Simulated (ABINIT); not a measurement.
# GaP (F-43m): a self-consistent loop beyond G0W0, cycle by cycle, part 2 of 3

Wanted: G0W0 and self-consistent gaps of GaP (F-43m), with the cost of the cycles.

ABINIT 10.8.3; PBE and many-body steps on it, plane waves. Known limits of the many-body steps: not at the basis limit; no spin-orbit coupling; coarse k mesh.

So far. Step 4 (G0W0): The gap on the mesh goes from 1.65 eV to 2.17 eV, a correction of +0.52 eV. Step 5 (QSGW, cycle 1): Against G0W0 in ABINIT (4×4×4 mesh, 78 bands, screening to 136.1 eV, Godby-Needs plasmon pole), the gap moves by +0.133 eV.

## Step 6: Screening, 4×4×4 mesh, 78 bands, screening to 136.1 eV

This step: RPA screening on PBE, plane waves, norm-conserving pseudopotentials.

The input, run.abi:

```
acell 3*1.0 Angstrom
rprim 
  0.000000000000 2.725250000000 2.725250000000
  2.725250000000 0.000000000000 2.725250000000
  2.725250000000 2.725250000000 0.000000000000
ntypat 2
znucl 31 15
natom 2
typat 1 2
xred 
  0.000000000000 0.000000000000 0.000000000000
  0.250000000000 0.250000000000 0.250000000000
pp_dirpath "pseudos"
pseudos "Ga.upf, P.upf"
ecut 45
ngkpt 4 4 4
nshiftk 1
shiftk 0 0 0
kptopt 1
chksymbreak 0
istwfk *1
occopt 1
irdwfk 1
optdriver 3
nband 78
ecuteps 5
inclvkb 2
awtr 1
symchi 1
gwcalctyp 28
mbpt_sciss 0.989 eV
nqptdm 1
qptdm 
  0 0 0
indata_prefix "in"
outdata_prefix "out"
tmpdata_prefix "tmp"
```

Launch:

```
$ OMP_NUM_THREADS=1 mpirun -n 4 abinit run.abi > log
```

The program printed:

```text
.Version 10.8.3 of ABINIT. v10.8.2 released Aug 2026.

 Symmetries : space group F-4 3 m (#216); Bravais cF (face-center cubic)
[... echo of the input left out ...]
== DATASET  1 ==================================================================
-   mpi_nproc: 4, omp_nthreads: 1 (-1 if OMP is not activated)

--- !DatasetInfo
iteration_state: {dtset: 1, }
dimensions: {natom: 2, nkpt: 8, mband: 78, nsppol: 1, nspinor: 1, nspden: 1, mpw: 3972, }
cutoff_energies: {ecut:  45.0, pawecutdg:  -1.0, }
electrons: {nelect:   2.60000000E+01, charge:   0.00000000E+00, occopt:   1.00000000E+00, tsmear:   1.00000000E-02, }

 SCREENING: Calculation of the susceptibility and dielectric matrices

 Based on a program developped by R.W. Godby, V. Olevano, G. Onida, and L. Reining.
 Incorporated in ABINIT by V. Olevano, G.-M. Rignanese, and M. Torrent.
.Using double precision arithmetic ; gwpc =  8

[... cell and pseudopotentials left out ...]
--------------------------------------------------------------------------------

 ==== K-mesh for the wavefunctions ====
 Number of points in the irreducible wedge :     8
[... list of points left out ...]
 Together with 24 symmetry operations and time-reversal symmetry
 yields    64 points in the full Brillouin Zone.

 ==== Q-mesh for the screening function ====
 Number of points in the irreducible wedge :     8
[... list of points left out ...]
 Together with 24 symmetry operations and time-reversal symmetry
 yields    64 points in the full Brillouin Zone.

 setmesh: FFT mesh size selected  =    30x   30x   30
          total number of points  =        27000

 vcoul_init : cutoff-mode = AUXILIARY_FUNCTION
 q-points for optical limit:   1
     1)      0.000010    0.000020    0.000030

 Dielectric matrix will be calculated only for some
 selected q points provided by the user through the input variables
 nqptdm and qptdm

- screening: taking advantage of time-reversal symmetry
- Maximum band index for partially occupied states nbvw = 13
- Remaining bands to be divided among processors   nbcw = 65
- Number of bands treated by each node ~16

 rdqps: reading QP wavefunctions of the previous step
        looking for file in_QPS
 file not found, 1st iteration initialized with KS eigenelements

 screening : performing a first self-consistency
 update of the energies in W by a scissor operator
 applying a scissor operator of [eV] :   0.989

 Number of electrons calculated from density =   26.0000; Expected =   26.0000
 average of density, n =  0.095176
 r_s =    1.3587
 omega_plasma =   29.7591 [eV]

 calculating chi0 at frequencies [eV] :
  1    0.000000E+00    0.000000E+00
  2    0.000000E+00    2.975908E+01

--------------------------------------------------------------------------------
  q-point number  1        q = ( 0.000000, 0.000000, 0.000000) [r.l.u.]
--------------------------------------------------------------------------------
[... chi0 elements left out ...]
 For q-point:  0.000010 0.000020 0.000030
  dielectric constant =  14.2391
  dielectric constant without local fields =  15.3579

  Average fulfillment of the sum rule on Im[epsilon] for q-point    1 :     39.42  [%]
[... wings left out ...]
== END DATASET(S) ==============================================================
================================================================================

 -outvars: echo values of variables after computation  --------
           etotal      0.0000000000E+00
            nband          78
             nkpt           8
          spgroup         216
 [... the other variables as echoed above ...]

 Calculation completed.
```

The job ended after 4.6 s (4 MPI ranks of Intel Xeon Platinum 8559C (Emerald Rapids), shared host; peak memory 0.55 GiB; 18 s of CPU time).

Numbers from this step:

```yaml
eps_infinity_with_local_fields_on_this_mesh_along_the_program_s_q_direction: 14.24
the_same_without_local_fields: 15.36
plasma_frequency: 29.76 eV
plane_waves_in_the_screening_matrix: 137
```

This screening uses the functional's bands under a rigid shift, the mean opening of the cycle before.

## Step 7: Screening, 4×4×4 mesh, 78 bands, screening to 136.1 eV

This step: RPA screening on PBE from quasiparticle energies and orbitals, plane waves, norm-conserving pseudopotentials.

run.abi: that of step 6 with these lines changed.

```diff
@@ -29,7 +29,13 @@
 symchi 1
+irdqps 1
 gwcalctyp 28
-mbpt_sciss 0.989 eV
-nqptdm 1
+nqptdm 7
 qptdm 
-  0 0 0
+  0.2500000000 0.0000000000 0.0000000000
+  0.5000000000 0.0000000000 0.0000000000
+  0.2500000000 0.2500000000 0.0000000000
+  0.5000000000 0.2500000000 0.0000000000
+  -0.2500000000 0.2500000000 0.0000000000
+  0.5000000000 0.5000000000 0.0000000000
+  -0.2500000000 0.5000000000 0.2500000000
 indata_prefix "in"
```

The input, mrgscr.stdin:

```
2
merged
q0_SCR
out_SCR
1
```

Launch:

```
$ OMP_NUM_THREADS=1 mpirun -n 4 abinit run.abi > log; mrgscr < mrgscr.stdin
```

The program printed:

```text
.Version 10.8.3 of ABINIT. v10.8.2 released Aug 2026.

 Symmetries : space group F-4 3 m (#216); Bravais cF (face-center cubic)
[... echo of the input left out ...]
== DATASET  1 ==================================================================
-   mpi_nproc: 4, omp_nthreads: 1 (-1 if OMP is not activated)

--- !DatasetInfo
iteration_state: {dtset: 1, }
dimensions: {natom: 2, nkpt: 8, mband: 78, nsppol: 1, nspinor: 1, nspden: 1, mpw: 3972, }
cutoff_energies: {ecut:  45.0, pawecutdg:  -1.0, }
[...]
q-point number  1        q = ( 0.250000, 0.000000, 0.000000) [r.l.u.]
--------------------------------------------------------------------------------
[... chi0 elements left out ...]
  Average fulfillment of the sum rule on Im[epsilon] for q-point    2 :     47.57  [%]

--------------------------------------------------------------------------------
  q-point number  2        q = ( 0.500000, 0.000000, 0.000000) [r.l.u.]
--------------------------------------------------------------------------------
[... chi0 elements left out ...]
  Average fulfillment of the sum rule on Im[epsilon] for q-point    3 :     43.81  [%]

 [... 5 further q-points ...]
```

Elapsed: 15 s, on 4 MPI ranks; peak memory 0.76 GiB.

Numbers from this step:

| Quantity | Value |
| --- | --- |
| plasma frequency | 29.76 eV |
| plane waves in the screening matrix | 137 |

This screening reads the quasiparticle levels of the cycle before.

## Step 8: QSGW, cycle 2

The corrected levels of the last cycle go back in.

This step: QSGW on PBE, plane waves, norm-conserving pseudopotentials.

run.abi: that of step 7 with these lines changed.

```diff
@@ -23,12 +23,10 @@
 irdwfk 1
-optdriver 3
+optdriver 4
 nband 78
-ecuteps 5
-inclvkb 2
-awtr 1
-symchi 1
-irdqps 1
 gwcalctyp 28
-nqptdm 7
-qptdm 
+ecutsigx 45
+symsigma 0
+nkptgw 8
+kptgw 
+  0.0000000000 0.0000000000 0.0000000000
   0.2500000000 0.0000000000 0.0000000000
@@ -40,2 +38,16 @@
   -0.2500000000 0.5000000000 0.2500000000
+bdgw 
+  11 23
+  11 23
+  11 23
+  11 23
+  11 23
+  11 23
+  11 23
+  11 23
+ecuteps 5
+irdscr 1
+ppmodel 1
+irdqps 1
+rhoqpmix 0.3
 indata_prefix "in"
```

Launch:

```
$ OMP_NUM_THREADS=1 mpirun -n 4 abinit run.abi > log
```

The program printed:

```text
.Version 10.8.3 of ABINIT. v10.8.2 released Aug 2026.

 Symmetries : space group F-4 3 m (#216); Bravais cF (face-center cubic)
[... echo of the input left out ...]
== DATASET  1 ==================================================================
-   mpi_nproc: 4, omp_nthreads: 1 (-1 if OMP is not activated)

--- !DatasetInfo
iteration_state: {dtset: 1, }
dimensions: {natom: 2, nkpt: 8, mband: 78, nsppol: 1, nspinor: 1, nspden: 1, mpw: 3972, }
cutoff_energies: {ecut:  45.0, pawecutdg:  -1.0, }
[...]
.  kptgw no:  3; Maximum DeltaE = (  -0.054   0.004) for band index: 11
[...]
.  kptgw no:  7; Maximum DeltaE = (  -0.002   0.000) for band index: 13
.  kptgw no:  8; Maximum DeltaE = (  -0.005   0.007) for band index: 13

== END DATASET(S) ==============================================================
================================================================================

 -outvars: echo values of variables after computation  --------
           etotal      0.0000000000E+00
            nband          78
             nkpt           8
          spgroup         216
 [... the other variables as echoed above ...]

 Calculation completed.
```

The job ended after 95 s (4 MPI ranks; peak memory 1.3 GiB; 6.3 min of CPU time).

Numbers from this step:

* quasiparticle gap on the mesh: 2.362 eV
* gap of the density functional on the mesh: 1.653 eV
* k of the valence top: 0, 0, 0
* k of the conduction bottom: 0.5, 0.5, 0
* least direct quasiparticle gap on the computed points: 2.949 eV

Against the cycle before, the gap moves by +0.055 eV.

## Step 9: Screening, 4×4×4 mesh, 78 bands, screening to 136.1 eV

This step: RPA screening on PBE, plane waves, norm-conserving pseudopotentials.

The input, run.abi:

```
acell 3*1.0 Angstrom
rprim 
  0.000000000000 2.725250000000 2.725250000000
  2.725250000000 0.000000000000 2.725250000000
  2.725250000000 2.725250000000 0.000000000000
ntypat 2
znucl 31 15
natom 2
typat 1 2
xred 
  0.000000000000 0.000000000000 0.000000000000
  0.250000000000 0.250000000000 0.250000000000
pp_dirpath "pseudos"
pseudos "Ga.upf, P.upf"
ecut 45
ngkpt 4 4 4
nshiftk 1
shiftk 0 0 0
kptopt 1
chksymbreak 0
istwfk *1
occopt 1
irdwfk 1
optdriver 3
nband 78
ecuteps 5
inclvkb 2
awtr 1
symchi 1
gwcalctyp 28
mbpt_sciss 1.050 eV
nqptdm 1
qptdm 
  0 0 0
indata_prefix "in"
outdata_prefix "out"
tmpdata_prefix "tmp"
```

The program printed:

```text
.Version 10.8.3 of ABINIT. v10.8.2 released Aug 2026.

 Symmetries : space group F-4 3 m (#216); Bravais cF (face-center cubic)
[... echo of the input left out ...]
== DATASET  1 ==================================================================
-   mpi_nproc: 4, omp_nthreads: 1 (-1 if OMP is not activated)

--- !DatasetInfo
iteration_state: {dtset: 1, }
dimensions: {natom: 2, nkpt: 8, mband: 78, nsppol: 1, nspinor: 1, nspden: 1, mpw: 3972, }
cutoff_energies: {ecut:  45.0, pawecutdg:  -1.0, }
[...]
[... chi0 elements left out ...]
 For q-point:  0.000010 0.000020 0.000030
  dielectric constant =  14.0626
  dielectric constant without local fields =  15.1605

  Average fulfillment of the sum rule on Im[epsilon] for q-point    1 :     39.50  [%]
[... wings left out ...]
== END DATASET(S) ==============================================================
================================================================================

 -outvars: echo values of variables after computation  --------
           etotal      0.0000000000E+00
            nband          78
             nkpt           8
          spgroup         216
 [... the other variables as echoed above ...]

 Calculation completed.
```

Wall time 4.3 s (4 MPI ranks); peak memory 0.59 GiB.

This step gave:

| Item | Value |
| --- | --- |
| ε∞ with local fields, on this mesh, along the program's q direction | 14.06 |
| the same without local fields | 15.16 |
| plasma frequency | 29.76 eV |
| plane waves in the screening matrix | 137 |

This screening uses the functional's bands under a rigid shift, the mean opening of the cycle before.

## Step 10: Screening, 4×4×4 mesh, 78 bands, screening to 136.1 eV

This step: RPA screening on PBE from quasiparticle energies and orbitals, plane waves, norm-conserving pseudopotentials.

run.abi: that of step 9 with these lines changed.

```diff
@@ -29,7 +29,13 @@
 symchi 1
+irdqps 1
 gwcalctyp 28
-mbpt_sciss 1.050 eV
-nqptdm 1
+nqptdm 7
 qptdm 
-  0 0 0
+  0.2500000000 0.0000000000 0.0000000000
+  0.5000000000 0.0000000000 0.0000000000
+  0.2500000000 0.2500000000 0.0000000000
+  0.5000000000 0.2500000000 0.0000000000
+  -0.2500000000 0.2500000000 0.0000000000
+  0.5000000000 0.5000000000 0.0000000000
+  -0.2500000000 0.5000000000 0.2500000000
 indata_prefix "in"
```

mrgscr.stdin is that of step 7.

Launch:

```
$ OMP_NUM_THREADS=1 mpirun -n 4 abinit run.abi > log; mrgscr < mrgscr.stdin
```

The program printed:

```text
.Version 10.8.3 of ABINIT. v10.8.2 released Aug 2026.

 Symmetries : space group F-4 3 m (#216); Bravais cF (face-center cubic)
[... echo of the input left out ...]
== DATASET  1 ==================================================================
-   mpi_nproc: 4, omp_nthreads: 1 (-1 if OMP is not activated)

--- !DatasetInfo
iteration_state: {dtset: 1, }
dimensions: {natom: 2, nkpt: 8, mband: 78, nsppol: 1, nspinor: 1, nspden: 1, mpw: 3972, }
cutoff_energies: {ecut:  45.0, pawecutdg:  -1.0, }
[...]
q-point number  1        q = ( 0.250000, 0.000000, 0.000000) [r.l.u.]
--------------------------------------------------------------------------------
[... chi0 elements left out ...]
  Average fulfillment of the sum rule on Im[epsilon] for q-point    2 :     47.75  [%]

--------------------------------------------------------------------------------
  q-point number  2        q = ( 0.500000, 0.000000, 0.000000) [r.l.u.]
--------------------------------------------------------------------------------
[... chi0 elements left out ...]
  Average fulfillment of the sum rule on Im[epsilon] for q-point    3 :     43.97  [%]

 [... 5 further q-points ...]
```

It took 15 s on 4 MPI ranks; peak memory 0.76 GiB; 60 s of CPU time.

This step gave:

```yaml
plasma_frequency: 29.76 eV
plane_waves_in_the_screening_matrix: 137
```

This screening reads the quasiparticle levels of the cycle before.

## Step 11: QSGW, cycle 3

This step: QSGW on PBE, plane waves, norm-conserving pseudopotentials.

run.abi: that of step 10 with these lines changed.

```diff
@@ -23,12 +23,10 @@
 irdwfk 1
-optdriver 3
+optdriver 4
 nband 78
-ecuteps 5
-inclvkb 2
-awtr 1
-symchi 1
-irdqps 1
 gwcalctyp 28
-nqptdm 7
-qptdm 
+ecutsigx 45
+symsigma 0
+nkptgw 8
+kptgw 
+  0.0000000000 0.0000000000 0.0000000000
   0.2500000000 0.0000000000 0.0000000000
@@ -40,2 +38,16 @@
   -0.2500000000 0.5000000000 0.2500000000
+bdgw 
+  11 23
+  11 23
+  11 23
+  11 23
+  11 23
+  11 23
+  11 23
+  11 23
+ecuteps 5
+irdscr 1
+ppmodel 1
+irdqps 1
+rhoqpmix 0.3
 indata_prefix "in"
```

Launch:

```
$ OMP_NUM_THREADS=1 mpirun -n 4 abinit run.abi > log
```

The program printed:

```text
.Version 10.8.3 of ABINIT. v10.8.2 released Aug 2026.

 Symmetries : space group F-4 3 m (#216); Bravais cF (face-center cubic)
[... echo of the input left out ...]
== DATASET  1 ==================================================================
-   mpi_nproc: 4, omp_nthreads: 1 (-1 if OMP is not activated)

--- !DatasetInfo
iteration_state: {dtset: 1, }
dimensions: {natom: 2, nkpt: 8, mband: 78, nsppol: 1, nspinor: 1, nspden: 1, mpw: 3972, }
cutoff_energies: {ecut:  45.0, pawecutdg:  -1.0, }
[...]
.  kptgw no:  3; Maximum DeltaE = (   0.002   0.000) for band index: 12
[...]
.  kptgw no:  7; Maximum DeltaE = (  -0.027  -0.000) for band index: 13
.  kptgw no:  8; Maximum DeltaE = (   0.005   0.001) for band index: 13

== END DATASET(S) ==============================================================
================================================================================

 -outvars: echo values of variables after computation  --------
           etotal      0.0000000000E+00
            nband          78
             nkpt           8
          spgroup         216
 [... the other variables as echoed above ...]

 Calculation completed.
```

Elapsed: 88 s, on 4 MPI ranks; peak memory 1.3 GiB.

This step gave:

```yaml
quasiparticle_gap_on_the_mesh: 2.371 eV
gap_of_the_density_functional_on_the_mesh: 1.653 eV
k_of_the_valence_top: 0, 0, 0
k_of_the_conduction_bottom: 0.5, 0.5, 0
least_direct_quasiparticle_gap_on_the_computed_points: 2.958 eV
```

Against the cycle before, the gap moves by +0.009 eV.

## Step 12: Screening, 4×4×4 mesh, 78 bands, screening to 136.1 eV

This step: RPA screening on PBE, plane waves, norm-conserving pseudopotentials.

The input, run.abi:

```
acell 3*1.0 Angstrom
rprim 
  0.000000000000 2.725250000000 2.725250000000
  2.725250000000 0.000000000000 2.725250000000
  2.725250000000 2.725250000000 0.000000000000
ntypat 2
znucl 31 15
natom 2
typat 1 2
xred 
  0.000000000000 0.000000000000 0.000000000000
  0.250000000000 0.250000000000 0.250000000000
pp_dirpath "pseudos"
pseudos "Ga.upf, P.upf"
ecut 45
ngkpt 4 4 4
nshiftk 1
shiftk 0 0 0
kptopt 1
chksymbreak 0
istwfk *1
occopt 1
irdwfk 1
optdriver 3
nband 78
ecuteps 5
inclvkb 2
awtr 1
symchi 1
gwcalctyp 28
mbpt_sciss 1.067 eV
nqptdm 1
qptdm 
  0 0 0
indata_prefix "in"
outdata_prefix "out"
tmpdata_prefix "tmp"
```

The program printed:

```text
.Version 10.8.3 of ABINIT. v10.8.2 released Aug 2026.

 Symmetries : space group F-4 3 m (#216); Bravais cF (face-center cubic)
[... echo of the input left out ...]
== DATASET  1 ==================================================================
-   mpi_nproc: 4, omp_nthreads: 1 (-1 if OMP is not activated)

--- !DatasetInfo
iteration_state: {dtset: 1, }
dimensions: {natom: 2, nkpt: 8, mband: 78, nsppol: 1, nspinor: 1, nspden: 1, mpw: 3972, }
cutoff_energies: {ecut:  45.0, pawecutdg:  -1.0, }
[...]
[... chi0 elements left out ...]
 For q-point:  0.000010 0.000020 0.000030
  dielectric constant =  14.0143
  dielectric constant without local fields =  15.1065

  Average fulfillment of the sum rule on Im[epsilon] for q-point    1 :     39.52  [%]
[... wings left out ...]
== END DATASET(S) ==============================================================
================================================================================

 -outvars: echo values of variables after computation  --------
           etotal      0.0000000000E+00
            nband          78
             nkpt           8
          spgroup         216
 [... the other variables as echoed above ...]

 Calculation completed.
```

Elapsed: 5.1 s, on 4 MPI ranks; peak memory 0.55 GiB; 20 s of CPU time.

Numbers from this step:

| Item | Value |
| --- | --- |
| ε∞ with local fields, on this mesh, along the program's q direction | 14.01 |
| the same without local fields | 15.11 |
| plasma frequency | 29.76 eV |
| plane waves in the screening matrix | 137 |

This screening uses the functional's bands under a rigid shift, the mean opening of the cycle before.

## Step 13: Screening, 4×4×4 mesh, 78 bands, screening to 136.1 eV

This step: RPA screening on PBE from quasiparticle energies and orbitals, plane waves, norm-conserving pseudopotentials.

run.abi: that of step 12 with these lines changed.

```diff
@@ -29,7 +29,13 @@
 symchi 1
+irdqps 1
 gwcalctyp 28
-mbpt_sciss 1.067 eV
-nqptdm 1
+nqptdm 7
 qptdm 
-  0 0 0
+  0.2500000000 0.0000000000 0.0000000000
+  0.5000000000 0.0000000000 0.0000000000
+  0.2500000000 0.2500000000 0.0000000000
+  0.5000000000 0.2500000000 0.0000000000
+  -0.2500000000 0.2500000000 0.0000000000
+  0.5000000000 0.5000000000 0.0000000000
+  -0.2500000000 0.5000000000 0.2500000000
 indata_prefix "in"
```

mrgscr.stdin is that of step 10.

Launch:

```
$ OMP_NUM_THREADS=1 mpirun -n 4 abinit run.abi > log; mrgscr < mrgscr.stdin
```

The program printed:

```text
.Version 10.8.3 of ABINIT. v10.8.2 released Aug 2026.

 Symmetries : space group F-4 3 m (#216); Bravais cF (face-center cubic)
[... echo of the input left out ...]
== DATASET  1 ==================================================================
-   mpi_nproc: 4, omp_nthreads: 1 (-1 if OMP is not activated)

--- !DatasetInfo
iteration_state: {dtset: 1, }
dimensions: {natom: 2, nkpt: 8, mband: 78, nsppol: 1, nspinor: 1, nspden: 1, mpw: 3972, }
cutoff_energies: {ecut:  45.0, pawecutdg:  -1.0, }
[...]
q-point number  1        q = ( 0.250000, 0.000000, 0.000000) [r.l.u.]
--------------------------------------------------------------------------------
[... chi0 elements left out ...]
  Average fulfillment of the sum rule on Im[epsilon] for q-point    2 :     47.79  [%]

--------------------------------------------------------------------------------
  q-point number  2        q = ( 0.500000, 0.000000, 0.000000) [r.l.u.]
--------------------------------------------------------------------------------
[... chi0 elements left out ...]
  Average fulfillment of the sum rule on Im[epsilon] for q-point    3 :     43.98  [%]

 [... 5 further q-points ...]
```

Wall time 15 s (4 MPI ranks); peak memory 0.76 GiB.

This step gave:

* plasma frequency: 29.76 eV
* plane waves in the screening matrix: 137

This screening reads the quasiparticle levels of the cycle before.

(Part 2 of 3 ends here.)

[Paths, hosts, dates, memory and timing lines, banners, echoed tables and standing remarks are left out of the program output.]

[Logs are printed without paths, hosts, clocks, repeated set-up lines and the standing remarks that a program may print on its own settings, such as how far it seeks lower states.]

[Runs of the session that timed out or met a known fault of the program may be left out.]

[Hosts, paths, dates, database ids (printed as entryN), source tags and the programs' standing remarks are cut or masked in the printed files.]

[G0W0 gaps are taken among the corrected bands and points alone; a level outside them can change the order at an edge.]

[Where the unnamed code stands beside ABINIT at settings called matched, ABINIT's density can come from a denser mesh and the files from another edition; pairs whose starting gaps differed by over 0.03 eV were left out, so agreement reads better than it is.]
